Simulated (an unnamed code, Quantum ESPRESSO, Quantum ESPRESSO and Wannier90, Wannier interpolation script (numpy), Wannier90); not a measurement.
## SnP: spin Hall conductivity from Wannier functions

Wanted: a Wannier model of SnP with spin–orbit coupling and its spin Hall conductivity.

Main program and level: Quantum ESPRESSO and Wannier90; PBE, plane waves, spinors with spin–orbit coupling; Wannier interpolation.

Report form: the programs' logs are mostly left out.

**1. Starting point**

It takes space group I4mm (No. 107, tetragonal). Conventional cell: a = 3.831 Å, b = 3.831 Å, c = 5.963 Å, α = 90.00°, β = 90.00°, γ = 90.00°. Nearest to Sn lie 5 P at 2.55 to 2.74 Å. Nearest to P lie 5 Sn at 2.55 to 2.74 Å. Farther neighbours are not listed.

The cell is taken from the Crystallography Open Database. 

**2. The state with spin–orbit coupling**

A spin Hall current needs spin–orbit coupling here, so the states are spinors from the start. The run fixes the density and the energy scale for the windows of the Wannier step.

Input file scf.in:

```
&control
  calculation = 'scf', prefix = 'w', outdir = './tmp', pseudo_dir = './pseudo'
/
&system
  ibrav = 0, nat = 2, ntyp = 2
  ecutwfc = 73
  occupations = 'smearing', smearing = 'fd', degauss = 0.003675
  nbnd = 29
  noncolin = .true., lspinorb = .true.
/
&electrons
  conv_thr = 1e-09, mixing_beta = 0.7, mixing_mode = 'plain', electron_maxstep = 100
/
CELL_PARAMETERS angstrom
 -1.91550000 1.91550000 2.98150000
 1.91550000 -1.91550000 2.98150000
 1.91550000 1.91550000 -2.98150000
ATOMIC_SPECIES
 Sn 1.0 Sn.upf
 P 1.0 P.upf
ATOMIC_POSITIONS crystal
 Sn 0.00000000 0.00000000 0.00000000
 P 0.42800000 0.42800000 0.00000000
K_POINTS automatic
 8 8 8 0 0 0
```

The run is started by

```sh
> OMP_NUM_THREADS=1 mpirun -n 2 pw.x -nk 2 -in scf.in > scf.out
```

Run time: 95 s. Hardware: 2 MPI ranks of Arm Neoverse V2, shared host.

Read from the output:

```
Fermi energy : 10.39 eV
```

The run, held to time reversal, converged; its Fermi energy lies at 10.39 eV on this program's zero.

**3. States along a path**

A path that lies mostly off the mesh serves as the test of the interpolation.

Input file bands.in:

```
&control
  calculation = 'bands', prefix = 'w', outdir = './tmp', pseudo_dir = './pseudo', verbosity = 'low'
/
&system
  ibrav = 0, nat = 2, ntyp = 2
  ecutwfc = 73
  occupations = 'smearing', smearing = 'fd', degauss = 0.003675
  nbnd = 29
  noncolin = .true., lspinorb = .true.
/
&electrons
  conv_thr = 1e-09, mixing_beta = 0.7, mixing_mode = 'plain', electron_maxstep = 100, diago_full_acc = .true.
/
CELL_PARAMETERS angstrom
 -1.91550000 1.91550000 2.98150000
 1.91550000 -1.91550000 2.98150000
 1.91550000 1.91550000 -2.98150000
ATOMIC_SPECIES
 Sn 1.0 Sn.upf
 P 1.0 P.upf
ATOMIC_POSITIONS crystal
 Sn 0.00000000 0.00000000 0.00000000
 P 0.42800000 0.42800000 0.00000000
K_POINTS crystal_b
6
 0.00000000 0.00000000 0.00000000 10
 -0.00000000 0.00000000 0.50000000 10
 0.25000000 0.25000000 0.25000000 10
 -0.00000000 0.50000000 0.00000000 10
 0.00000000 0.00000000 0.00000000 10
 0.50000000 0.50000000 -0.50000000 10
```

The run is started by

```sh
> OMP_NUM_THREADS=1 mpirun -n 2 pw.x -nk 2 -in bands.in > bands.out
```

Run time: 81 s. Hardware: 2 MPI ranks.

**4. States on the Wannier mesh**

This interface needs every point of a uniform mesh, without symmetry, and many empty states for the outer window.

Input file nscf.in:

```
&control
  calculation = 'nscf', prefix = 'w', outdir = './tmp', pseudo_dir = './pseudo', verbosity = 'low'
/
&system
  ibrav = 0, nat = 2, ntyp = 2
  ecutwfc = 73
  occupations = 'smearing', smearing = 'fd', degauss = 0.003675
  nbnd = 36
  noncolin = .true., lspinorb = .true.
  nosym = .true., noinv = .true.
/
&electrons
  conv_thr = 1e-09, mixing_beta = 0.7, mixing_mode = 'plain', electron_maxstep = 100, diago_full_acc = .true.
/
CELL_PARAMETERS angstrom
 -1.91550000 1.91550000 2.98150000
 1.91550000 -1.91550000 2.98150000
 1.91550000 1.91550000 -2.98150000
ATOMIC_SPECIES
 Sn 1.0 Sn.upf
 P 1.0 P.upf
ATOMIC_POSITIONS crystal
 Sn 0.00000000 0.00000000 0.00000000
 P 0.42800000 0.42800000 0.00000000
K_POINTS crystal
125
 0.0000000000 0.0000000000 0.0000000000 0.00800000
 0.0000000000 0.0000000000 0.2000000000 0.00800000
 0.0000000000 0.0000000000 0.4000000000 0.00800000
 ... (the rest of the uniform mesh)
```

The run is started by

```sh
> OMP_NUM_THREADS=1 mpirun -n 2 pw.x -nk 2 -in nscf.in > nscf.out
```

It took 3.7 min on 2 MPI ranks.

**5. The interface to Wannier90**

Overlaps between neighbouring points give spreads and the position operator; the spin matrices serve the spin current.

Input file pw2wan.in:

```
&inputpp
  outdir = './tmp', prefix = 'w', seedname = 'w'
  write_mmn = .true., write_amn = .true., write_spn = .true., spn_formatted = .true.
/
```

The run is started by

```sh
> OMP_NUM_THREADS=1 mpirun -n 2 pw2wannier90.x -in pw2wan.in > pw2wannier90.out
```

The job ended after 48 s (2 MPI ranks).

**6. Subspace and localisation**

Wannier90 first disentangles the subspace, then fixes the gauge.

Input file w.win:

```
num_wann = 16
num_bands = 26
exclude_bands = 1-10
dis_win_max = 18.73
dis_froz_max = 13.39
dis_num_iter = 200
dis_conv_tol = 1e-7
dis_mix_ratio = 0.8
num_iter = 200
conv_tol = 1e-6
conv_window = 4
num_print_cycles = 50
guiding_centres = true
spinors = true
spn_formatted = true
write_u_matrices = true
begin projections
f=0.000000,0.000000,0.000000:s;p
f=0.428000,0.428000,0.000000:s;p
end projections
begin unit_cell_cart
ang
 -1.91550000 1.91550000 2.98150000
 1.91550000 -1.91550000 2.98150000
 1.91550000 1.91550000 -2.98150000
end unit_cell_cart
begin atoms_frac
Sn 0.00000000 0.00000000 0.00000000
P 0.42800000 0.42800000 0.00000000
end atoms_frac
mp_grid = 5 5 5
begin kpoints
 0.0000000000 0.0000000000 0.0000000000
 0.0000000000 0.0000000000 0.2000000000
 0.0000000000 0.0000000000 0.4000000000
 ... (the rest of the uniform mesh)
end kpoints
```

The run is started by

```sh
> OMP_NUM_THREADS=1 mpirun -n 2 wannier90.x w > wannier90.out
```

Read from the output:

| Item | Value |
| --- | --- |
| gauge-invariant spread | 28.72 Å² |
| diagonal spread | 0.2929 Å² |
| off-diagonal spread | 11.09 Å² |
| total spread | 40.10 Å² |

**7. Check of the interpolation**

Before any sum the model is held against the path.

Input file w.win:

```
(the same file with)
geninterp = true
```

The run is started by

```sh
> OMP_NUM_THREADS=1 postw90.x w > geninterp.out
```

Wannier model against the run's bands. The electronic bands at the labelled points (eV, zero at the Fermi level; # counts the bands kept):

| point | #5 | #6 | #7 | #8 | #9 | #10 | #11 | #12 |
| --- | --- | --- | --- | --- | --- | --- | --- | --- |
| Γ | -1.52 | -1.52 | -1.24 | -1.24 | 3.97 | 3.97 | 4.81 | 4.81 |
| halfway | -2.81 | -2.72 | -0.55 | -0.46 | 2.86 | 3.01 | 3.98 | 4.09 |
| X | -4.09 | -4.09 | -3.13 | -3.13 | 1.39 | 1.40 | 6.55 | 6.55 |
| halfway | -4.63 | -4.61 | -2.04 | -2.03 | 2.18 | 2.19 | 4.68 | 4.68 |
| P | -5.36 | -5.31 | -0.61 | -0.61 | 2.65 | 2.65 | 4.44 | 4.46 |
| halfway | -2.99 | -2.89 | -0.74 | -0.59 | 1.56 | 1.61 | 4.77 | 4.91 |
| N | -0.94 | -0.93 | 0.79 | 0.80 | 1.60 | 1.60 | 2.12 | 2.12 |
| halfway | -1.38 | -1.37 | 0.52 | 0.60 | 2.23 | 2.35 | 3.19 | 3.27 |
| Γ | -1.52 | -1.52 | -1.24 | -1.24 | 3.97 | 3.97 | 4.81 | 4.81 |
| halfway | -2.33 | -2.33 | -1.46 | -1.46 | 4.01 | 4.01 | 5.17 | 5.18 |
| M | -3.48 | -3.47 | -3.42 | -3.41 | 2.38 | 2.38 | 7.59 | 7.59 |

The same for DFT:

| point | #5 | #6 | #7 | #8 | #9 | #10 | #11 | #12 |
| --- | --- | --- | --- | --- | --- | --- | --- | --- |
| Γ | -1.52 | -1.52 | -1.24 | -1.24 | 3.91 | 3.91 | 4.47 | 4.47 |
| X | -4.08 | -4.08 | -3.08 | -3.08 | 1.67 | 1.67 | 6.51 | 6.51 |
| P | -5.28 | -5.28 | -0.58 | -0.58 | 2.62 | 2.62 | 4.49 | 4.49 |
| N | -0.96 | -0.96 | 0.62 | 0.62 | 1.64 | 1.64 | 2.10 | 2.10 |
| Γ | -1.52 | -1.52 | -1.24 | -1.24 | 3.91 | 3.91 | 4.47 | 4.47 |
| M | -3.41 | -3.41 | -3.27 | -3.27 | 2.65 | 2.65 | 7.62 | 7.62 |

This step gave:

```yaml
miss_along_the_path_near_the_fermi_energy_r_m_s: 0.0676 eV
miss_along_the_path_near_the_fermi_energy_largest: 0.2925 eV
```

**8. Berry-phase sums**

The spin Berry curvature peaks sharply where spin–orbit coupling splits states near the Fermi energy, so the sum is repeated on finer meshes, and a temperature smooths the occupation step.

A script takes Wannier90's subspace and gauge as they are, with no iterations of its own, and reads the exact spin matrices. Pairs of states closer than 0.02 eV are damped in the spin and orbital sums (the key broadening serves the optics alone). Meshes are rounded to multiples of the Wannier mesh, and the results are averaged over the point group, which imposes its zeros and equalities. 

Input file berry.in:

```
seed = w
model = wannier90
reduce_mesh = true
fermi_energy = 10.38862
temperature = 300
threads = 2
electrons = 9
meshes = 30 30 30  70 70 70  105 105 105
outer_window = -3.17 18.73
frozen_window = -3.17 13.39
broadening = 0.2
plane = -0.5 -0.0 -0.5  1 0 0  0 0 1
plane_points = 61
node_window = 0.2
node_mesh = 14
```

The run is started by

```sh
> python berry.py berry.in
```

Wall time 46 s (2 threads); peak memory 0.17 GiB; 90 s of CPU time.

The model misses the run's bands near the Fermi energy by more than 50 meV r.m.s. or 400 meV, so its sums are not taken as properties.

Read from the output:

```yaml
least_singular_value_of_the_projections: 2.01e-4
miss_along_the_path_near_the_fermi_energy_r_m_s: 0.0676 eV
miss_along_the_path_near_the_fermi_energy_largest: 0.2925 eV
```

**9. Spin Hall conductivity by postw90**

postw90 gives one component by its own formula, as a check of size and sign.

Input file w.win:

```
(the same file with)
berry = true
berry_task = shc
shc_method = qiao
berry_kmesh = 25 25 25
shc_alpha = 3
shc_beta = 1
shc_gamma = 2
kubo_adpt_smr = false
kubo_smr_fixed_en_width = 0.1
fermi_energy_min = 9.3886
fermi_energy_max = 11.3886
fermi_energy_step = 0.1
```

The run is started by

```sh
> OMP_NUM_THREADS=1 mpirun -n 2 postw90.x w > shc.out
```

Hardware: 2 MPI ranks.

T = 0 K, mesh [25, 25, 25]. Table of spin Hall conductivity, y:zx by shift of the Fermi energy, zero at the Fermi energy typed for the model:

| shift of the Fermi energy (eV) | spin Hall conductivity, y:zx ((hbar/e) S/cm) |
| --- | --- |
| -1.000 | 56.6 |
| -0.900 | 46.1 |
| -0.800 | 50.3 |
| -0.700 | 24.4 |
| -0.600 | 52.3 |
| -0.500 | 47.1 |
| -0.400 | 55.8 |
| -0.300 | 49.4 |
| -0.200 | 57.6 |
| -0.100 | 62.2 |
| 0.000 | 53.5 |
| 0.100 | 56.4 |
| 0.200 | 58.5 |
| 0.300 | 64.6 |
| 0.400 | 72 |
| 0.500 | 81 |
| 0.600 | 76.2 |
| 0.700 | 106 |
| 0.800 | 169 |
| 0.900 | 163 |
| 1.000 | 193 |

The scan is centred on the Fermi energy typed for the model. At zero temperature and on this coarse mesh it is a rough check.

**10. Outcome**

```
Hall conductivities : none obtained
```

In words: No Hall value is taken from this chain: the model missed its limits, as told above.

[Logs and program files are shortened in this print: banners, set-up blocks, solver, clock and traceback lines can be left out without a mark of their own.]

[Logs are printed without paths, hosts, clocks, repeated set-up lines and the standing remarks that a program may print on its own settings, such as how far it seeks lower states.]

[Hosts, paths, dates, database ids (printed as entryN), source tags and the programs' standing remarks are cut or masked in the printed files.]

[Where a cell is said to come from a database of computed structures, the database is the Materials Project.]

[Lattice constants of own cells that a recipe calls measured were typed without a cited source.]

[This study's Quantum ESPRESSO runs used version 7.5.]
